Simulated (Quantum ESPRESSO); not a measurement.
## Cr2CdSe4: which magnetic order is lowest

Wanted: the moments of Cr2CdSe4 and the energy of each order that was tried.

Method: PBE with U = 3.5 eV on Cr d (ortho-atomic projectors); plane waves with GBRV 1.5 PBE potentials, no spin-orbit coupling, in Quantum ESPRESSO 7.5.

## 1. The starting structure

Symmetry: Fd-3m, No. 227, cubic system. The conventional cell has a = 10.740 Å, b = 10.740 Å, c = 10.740 Å, α = 90.00°, β = 90.00°, γ = 90.00°. Cr has 6 Se at 2.54 Å nearest. Nearest to Cd lie 4 Se at 2.59 Å. Se has 3 Cr at 2.54 Å and 1 Cd at 2.59 Å nearest. Farther neighbours and most contacts between anions are not listed.

The cell comes from the Crystallography Open Database.

## 2. Start 1: ferro ++++

The signs are those of the starting moments on the seeded atoms, the atoms that are given a moment.

Input file pw.in:

```
&CONTROL
  calculation = 'scf'
  prefix = 'pwscf'
  outdir = './tmp'
  pseudo_dir = './pseudo'
  disk_io = 'nowf'
/
&SYSTEM
  ibrav = 0
  celldm(1) = 8
  nat = 14
  ntyp = 3
  ecutwfc = 40
  ecutrho = 280
  nbnd = 88
  occupations = 'smearing'
  smearing = 'fd'
  degauss = 0.00734986
  nspin = 2
  starting_magnetization(1) = 0.2143
  starting_magnetization(2) = 0
  starting_magnetization(3) = 0
/
&ELECTRONS
  conv_thr = 2.8d-08
  electron_maxstep = 150
  mixing_beta = 0.3
/
ATOMIC_SPECIES
Cr     51.9961 cr_pbe_v1.5.uspp.F.UPF
Cd    112.4140 cd_pbe_v1.uspp.F.UPF
Se     78.9710 se_pbe_v1.uspp.F.UPF
CELL_PARAMETERS alat
   0.0000000000000    1.2684786611550    1.2684786611550
   1.2684786611550    0.0000000000000    1.2684786611550
   1.2684786611550    1.2684786611550    0.0000000000000
ATOMIC_POSITIONS crystal
Cr      0.6250000000    0.6250000000    0.6250000000
Cr      0.1250000000    0.6250000000    0.6250000000
Cr      0.6250000000    0.6250000000    0.1250000000
Cr      0.6250000000    0.1250000000    0.6250000000
Cd      0.0000000000    0.0000000000    0.0000000000
Cd      0.2500000000    0.2500000000    0.2500000000
Se      0.3894000000    0.3894000000    0.3894000000
Se      0.4182000000    0.8606000000    0.8606000000
Se      0.3894000000    0.3894000000    0.8318000000
Se      0.8606000000    0.4182000000    0.8606000000
Se      0.8318000000    0.3894000000    0.3894000000
Se      0.8606000000    0.8606000000    0.8606000000
Se      0.3894000000    0.8318000000    0.3894000000
Se      0.8606000000    0.8606000000    0.4182000000
K_POINTS automatic
6 6 6 0 0 0
HUBBARD {ortho-atomic}
U Cr-3d 3.5000
```

Command:

```console
$ OMP_NUM_THREADS=1 mpirun -n 4 pw.x -nk 4 -in pw.in > pw.out
```

Log:

```text
Program PWSCF v.7.5 starts

     Message from routine setup:
     using ibrav=0 with symmetry is DISCOURAGED, use correct ibrav instead

     K-points division:     npool     =       4
     Subspace diagonalization in iterative solution of the eigenvalue problem:

     G-vector sticks info
     --------------------
     sticks:   dense  smooth     PW     G-vecs:    dense   smooth      PW
     Sum        3985    2263    649               165375    71441   10777

     Using Slab Decomposition

     bravais-lattice index     =            0
     lattice parameter (alat)  =       8.0000  a.u.
     unit-cell volume          =    2090.0152 (a.u.)^3
     number of atoms/cell      =           14
     number of atomic types    =            3
     number of electrons       =       128.00
     number of Kohn-Sham states=           88
     kinetic-energy cutoff     =      40.0000  Ry
     charge density cutoff     =     280.0000  Ry
     scf convergence threshold =      2.8E-08
     mixing beta               =       0.3000
     number of iterations used =            8  plain     mixing
     Exchange-correlation= SLA  PW   PBE  PBE
                           (   1   4   3   4   0   0   0)
     Hubbard projectors: ortho-atomic
     Hubbard parameters of DFT+U (Dudarev formulation) in eV:
     U(Cr-3d) =  3.5000

     Internal variables: lda_plus_u =T, lda_plus_u_kind = 0

     Internal variables: orbital_resolved =F, hub_pot_fix =F, apply_U = F

     celldm(1)=   8.000000  celldm(2)=   0.000000  celldm(3)=   0.000000
     celldm(4)=   0.000000  celldm(5)=   0.000000  celldm(6)=   0.000000

     crystal axes: (cart. coord. in units of alat)
               a(1) = (   0.000000   1.268479   1.268479 )
               a(2) = (   1.268479   0.000000   1.268479 )
               a(3) = (   1.268479   1.268479   0.000000 )

     reciprocal axes: (cart. coord. in units 2 pi/alat)
               b(1) = ( -0.394173  0.394173  0.394173 )
               b(2) = (  0.394173 -0.394173  0.394173 )
               b(3) = (  0.394173  0.394173 -0.394173 )

     PseudoPot. # 1 for Cr read from file:
     cr_pbe_v1.5.uspp.F.UPF
     Pseudo is Ultrasoft + core correction, Zval = 14.0
     Generated by new atomic code, or converted to UPF format
     Using radial grid of  857 points,  6 beta functions with:
                l(1) =   0
                l(2) =   0
                l(3) =   1
                l(4) =   1
                l(5) =   2
                l(6) =   2
     Q(r) pseudized with  8 coefficients,  rinner =    0.950   0.950   0.950
                                                       0.950   0.950

     PseudoPot. # 2 for Cd read from file:
     cd_pbe_v1.uspp.F.UPF
     Pseudo is Ultrasoft + core correction, Zval = 12.0
     Generated by new atomic code, or converted to UPF format
     Using radial grid of  889 points,  6 beta functions with:
                l(1) =   0
                l(2) =   0
                l(3) =   1
                l(4) =   1
                l(5) =   2
                l(6) =   2
     Q(r) pseudized with  6 coefficients,  rinner =    1.000   1.000   1.000
                                                       1.000   1.000

     PseudoPot. # 3 for Se read from file:
     se_pbe_v1.uspp.F.UPF
     Pseudo is Ultrasoft + core correction, Zval =  6.0
     Generated by new atomic code, or converted to UPF format
     Using radial grid of  877 points,  6 beta functions with:
                l(1) =   0
                l(2) =   0
                l(3) =   1
                l(4) =   1
                l(5) =   2
                l(6) =   2
     Q(r) pseudized with  8 coefficients,  rinner =    1.300   1.300   1.300
                                                       1.300   1.300

     atomic species   valence    mass     pseudopotential
     Cr               14.00    51.99610     Cr( 1.00)
     Cd               12.00   112.41400     Cd( 1.00)
     Se                6.00    78.97100     Se( 1.00)

     Starting magnetic structure
     atomic species   magnetization
     Cr              0.214
     Cd              0.000
     Se              0.000

     48 Sym. Ops., with inversion, found (24 have fractional translation)

   Cartesian axes

     site n.     atom                  positions (alat units)
         1        Cr     tau(   1) = (   1.5855983   1.5855983   1.5855983  )
         2        Cr     tau(   2) = (   1.5855983   0.9513590   0.9513590  )
         3        Cr     tau(   3) = (   0.9513590   0.9513590   1.5855983  )
         4        Cr     tau(   4) = (   0.9513590   1.5855983   0.9513590  )
         5        Cd     tau(   5) = (   0.0000000   0.0000000   0.0000000  )
         6        Cd     tau(   6) = (   0.6342393   0.6342393   0.6342393  )
         7        Se     tau(   7) = (   0.9878912   0.9878912   0.9878912  )
         8        Se     tau(   8) = (   2.1833055   1.6221305   1.6221305  )
         9        Se     tau(   9) = (   1.5490661   1.5490661   0.9878912  )
        10        Se     tau(  10) = (   1.6221305   2.1833055   1.6221305  )
        11        Se     tau(  11) = (   0.9878912   1.5490661   1.5490661  )
        12        Se     tau(  12) = (   2.1833055   2.1833055   2.1833055  )
        13        Se     tau(  13) = (   1.5490661   0.9878912   1.5490661  )
        14        Se     tau(  14) = (   1.6221305   1.6221305   2.1833055  )

     number of k points=    16  Fermi-Dirac smearing, width (Ry)=  0.0073
                       cart. coord. in units 2pi/alat
        k(    1) = (   0.0000000   0.0000000   0.0000000), wk =   0.0046296
        k(    2) = (   0.0656955   0.0656955  -0.0656955), wk =   0.0370370
        k(    3) = (   0.1313910   0.1313910  -0.1313910), wk =   0.0370370
        k(    4) = (  -0.1970865  -0.1970865   0.1970865), wk =   0.0185185
        k(    5) = (   0.1313910  -0.0000000   0.0000000), wk =   0.0277778
        [... 11 further k-points ...]

     Dense  grid:   165375 G-vectors     FFT dimensions: (  80,  80,  80)

     Smooth grid:    71441 G-vectors     FFT dimensions: (  60,  60,  60)

     Check: negative core charge=   -0.000002
     Generating pointlists ...
     new r_m :   0.2475 (alat units)  1.9798 (a.u.) for type    1
     new r_m :   0.2527 (alat units)  2.0214 (a.u.) for type    2
     new r_m :   0.2475 (alat units)  1.9798 (a.u.) for type    3

     Initial potential from superposition of free atoms

     starting charge     122.9993, renormalised to     128.0000

     negative rho (up, down):  2.622E-02 2.504E-02

     STARTING HUBBARD OCCUPATIONS:

     =================== HUBBARD OCCUPATIONS ===================
     ------------------------ ATOM    1 ------------------------
     Tr[ns(  1)] (up, down, total) =   3.40000  0.00000  3.40000
     Atomic magnetic moment for atom   1 =   3.40000
     [... lines left out ...]
     ------------------------ ATOM    2 ------------------------
     Tr[ns(  2)] (up, down, total) =   3.40000  0.00000  3.40000
     Atomic magnetic moment for atom   2 =   3.40000
     [... lines left out ...]
     ------------------------ ATOM    3 ------------------------
     Tr[ns(  3)] (up, down, total) =   3.40000  0.00000  3.40000
     Atomic magnetic moment for atom   3 =   3.40000
     [... lines left out ...]
     ------------------------ ATOM    4 ------------------------
     Tr[ns(  4)] (up, down, total) =   3.40000  0.00000  3.40000
     Atomic magnetic moment for atom   4 =   3.40000
     [... lines left out ...]
     Number of occupied Hubbard levels =   13.6000

     Atomic wfc used for Hubbard projectors are orthogonalized

     Starting wfcs are   90 randomized atomic wfcs

     Self-consistent Calculation

     iteration #  1     ecut=    40.00 Ry     beta= 0.30
     Davidson diagonalization with overlap
     ethr =  1.00E-02,  avg # of iterations =  5.5

     =================== HUBBARD OCCUPATIONS ===================
     ------------------------ ATOM    1 ------------------------
     Tr[ns(  1)] (up, down, total) =   3.62215  0.34409  3.96624
     Atomic magnetic moment for atom   1 =   3.27806
     [... lines left out ...]
     ------------------------ ATOM    2 ------------------------
     Tr[ns(  2)] (up, down, total) =   3.62215  0.34409  3.96624
     Atomic magnetic moment for atom   2 =   3.27806
     [... lines left out ...]
     ------------------------ ATOM    3 ------------------------
     Tr[ns(  3)] (up, down, total) =   3.62215  0.34409  3.96624
     Atomic magnetic moment for atom   3 =   3.27806
     [... lines left out ...]
     ------------------------ ATOM    4 ------------------------
     Tr[ns(  4)] (up, down, total) =   3.62215  0.34409  3.96624
     Atomic magnetic moment for atom   4 =   3.27806
     [... lines left out ...]
     Number of occupied Hubbard levels =   15.8650

     negative rho (up, down):  2.438E-02 2.559E-02

     total energy              =   -1279.79304277 Ry
     estimated scf accuracy    <       2.53615334 Ry

     total magnetization       =    12.00 Bohr mag/cell
     absolute magnetization    =    14.42 Bohr mag/cell

     iteration #  2     ecut=    40.00 Ry     beta= 0.30
     Davidson diagonalization with overlap
     ethr =  1.98E-03,  avg # of iterations =  2.3

     negative rho (up, down):  2.325E-02 2.638E-02

     total energy              =   -1280.17912424 Ry
     estimated scf accuracy    <       0.32454035 Ry

     total magnetization       =    12.04 Bohr mag/cell
     absolute magnetization    =    15.49 Bohr mag/cell

     iteration #  3     ecut=    40.00 Ry     beta= 0.30
     Davidson diagonalization with overlap
     ethr =  2.54E-04,  avg # of iterations =  5.4

     negative rho (up, down):  2.264E-02 2.710E-02

     total energy              =   -1280.23958086 Ry
     estimated scf accuracy    <       0.11397488 Ry

     total magnetization       =    12.00 Bohr mag/cell
     absolute magnetization    =    15.15 Bohr mag/cell

     [... further iterations left out ...]

     iteration # 11     ecut=    40.00 Ry     beta= 0.30
     Davidson diagonalization with overlap
     ethr =  8.02E-09,  avg # of iterations =  3.0

     negative rho (up, down):  2.259E-02 4.095E-02

     total energy              =   -1280.28254917 Ry
     estimated scf accuracy    <       0.00000415 Ry

     total magnetization       =    12.00 Bohr mag/cell
     absolute magnetization    =    16.10 Bohr mag/cell

     iteration # 12     ecut=    40.00 Ry     beta= 0.30
     Davidson diagonalization with overlap
     ethr =  3.24E-09,  avg # of iterations =  3.9

     negative rho (up, down):  2.259E-02 4.096E-02

     total energy              =   -1280.28255077 Ry
     estimated scf accuracy    <       0.00000012 Ry

     total magnetization       =    12.00 Bohr mag/cell
     absolute magnetization    =    16.10 Bohr mag/cell

     iteration # 13     ecut=    40.00 Ry     beta= 0.30
     Davidson diagonalization with overlap
     ethr =  9.04E-11,  avg # of iterations =  6.9

     negative rho (up, down):  2.259E-02 4.097E-02

     total energy              =   -1280.28255113 Ry
     estimated scf accuracy    <       0.00000010 Ry

     total magnetization       =    12.00 Bohr mag/cell
     absolute magnetization    =    16.10 Bohr mag/cell

     iteration # 14     ecut=    40.00 Ry     beta= 0.30
     Davidson diagonalization with overlap
     ethr =  7.87E-11,  avg # of iterations =  1.5

     negative rho (up, down):  2.259E-02 4.097E-02

     Magnetic moment per site  (integrated on atomic sphere of radius R)
     atom   1 (R=0.247)  charge= 12.1167  magn=  3.1506
     atom   2 (R=0.247)  charge= 12.1167  magn=  3.1506
     atom   3 (R=0.247)  charge= 12.1167  magn=  3.1506
     atom   4 (R=0.247)  charge= 12.1167  magn=  3.1506
     atom   5 (R=0.253)  charge=  9.8241  magn= -0.0085
     atom   6 (R=0.253)  charge=  9.8241  magn= -0.0085
     atom   7 (R=0.247)  charge=  3.9018  magn= -0.1735
     atom   8 (R=0.247)  charge=  3.9018  magn= -0.1735
     atom   9 (R=0.247)  charge=  3.9018  magn= -0.1735
     atom  10 (R=0.247)  charge=  3.9018  magn= -0.1735
     atom  11 (R=0.247)  charge=  3.9018  magn= -0.1735
     atom  12 (R=0.247)  charge=  3.9018  magn= -0.1735
     atom  13 (R=0.247)  charge=  3.9018  magn= -0.1735
     atom  14 (R=0.247)  charge=  3.9018  magn= -0.1735

     End of self-consistent calculation

     =================== HUBBARD OCCUPATIONS ===================
     ------------------------ ATOM    1 ------------------------
     Tr[ns(  1)] (up, down, total) =   3.94972  0.46186  4.41158
     Atomic magnetic moment for atom   1 =   3.48787
     [... lines left out ...]
     ------------------------ ATOM    2 ------------------------
     Tr[ns(  2)] (up, down, total) =   3.94972  0.46186  4.41158
     Atomic magnetic moment for atom   2 =   3.48787
     [... lines left out ...]
     ------------------------ ATOM    3 ------------------------
     Tr[ns(  3)] (up, down, total) =   3.94972  0.46186  4.41158
     Atomic magnetic moment for atom   3 =   3.48787
     [... lines left out ...]
     ------------------------ ATOM    4 ------------------------
     Tr[ns(  4)] (up, down, total) =   3.94972  0.46186  4.41158
     Atomic magnetic moment for atom   4 =   3.48787
     [... lines left out ...]
     Number of occupied Hubbard levels =   17.6463

     [... lines left out ...]
     the Fermi energy is     7.9582 ev

!    total energy              =   -1280.28255123 Ry
     estimated scf accuracy    <       0.00000002 Ry
     smearing contrib. (-TS)   =      -0.00127504 Ry
     internal energy E=F+TS    =   -1280.28127620 Ry

     The total energy is F=E-TS. E is the sum of the following terms:
     one-electron contribution =    -584.79749719 Ry
     hartree contribution      =     351.51677398 Ry
     xc contribution           =    -407.24181675 Ry
     ewald contribution        =    -640.25124521 Ry
     Hubbard energy            =       0.49250898 Ry

     total magnetization       =    12.00 Bohr mag/cell
     absolute magnetization    =    16.10 Bohr mag/cell

     convergence has been achieved in  14 iterations

=------------------------------------------------------------------------------=
   JOB DONE.
=------------------------------------------------------------------------------=
```

Run time: 3 min. Hardware: 4 MPI ranks of Intel Xeon 6975P-C (Granite Rapids), shared host; peak memory 1.8 GiB.

Spin moment in the atom's sphere by atom:

```csv
atom,spin moment in the atom's sphere (μB)
Cr1,3.15
Cr2,3.15
Cr3,3.15
Cr4,3.15
Cd5,-0.01
Cd6,-0.01
Se7,-0.17
Se8,-0.17
Se9,-0.17
Se10,-0.17
Se11,-0.17
Se12,-0.17
Se13,-0.17
Se14,-0.17
```

Read from the output:

* smearing term TS: 0.01735 eV
* magnetization: 12.00 μB
* absolute magnetization: 16.10 μB
* final state: ferromagnetic

(Continued in part 2 of 3.)

[Logs and program files are shortened in this print: banners, set-up blocks, solver, clock and traceback lines can be left out without a mark of their own.]

[Logs are printed without paths, hosts, clocks, repeated set-up lines and the standing remarks that a program may print on its own settings, such as how far it seeks lower states.]

[Hosts, paths, dates, database ids (printed as entryN), source tags and the programs' standing remarks are cut or masked in the printed files.]

[Where a cell is said to come from a database of computed structures, the database is the Materials Project.]
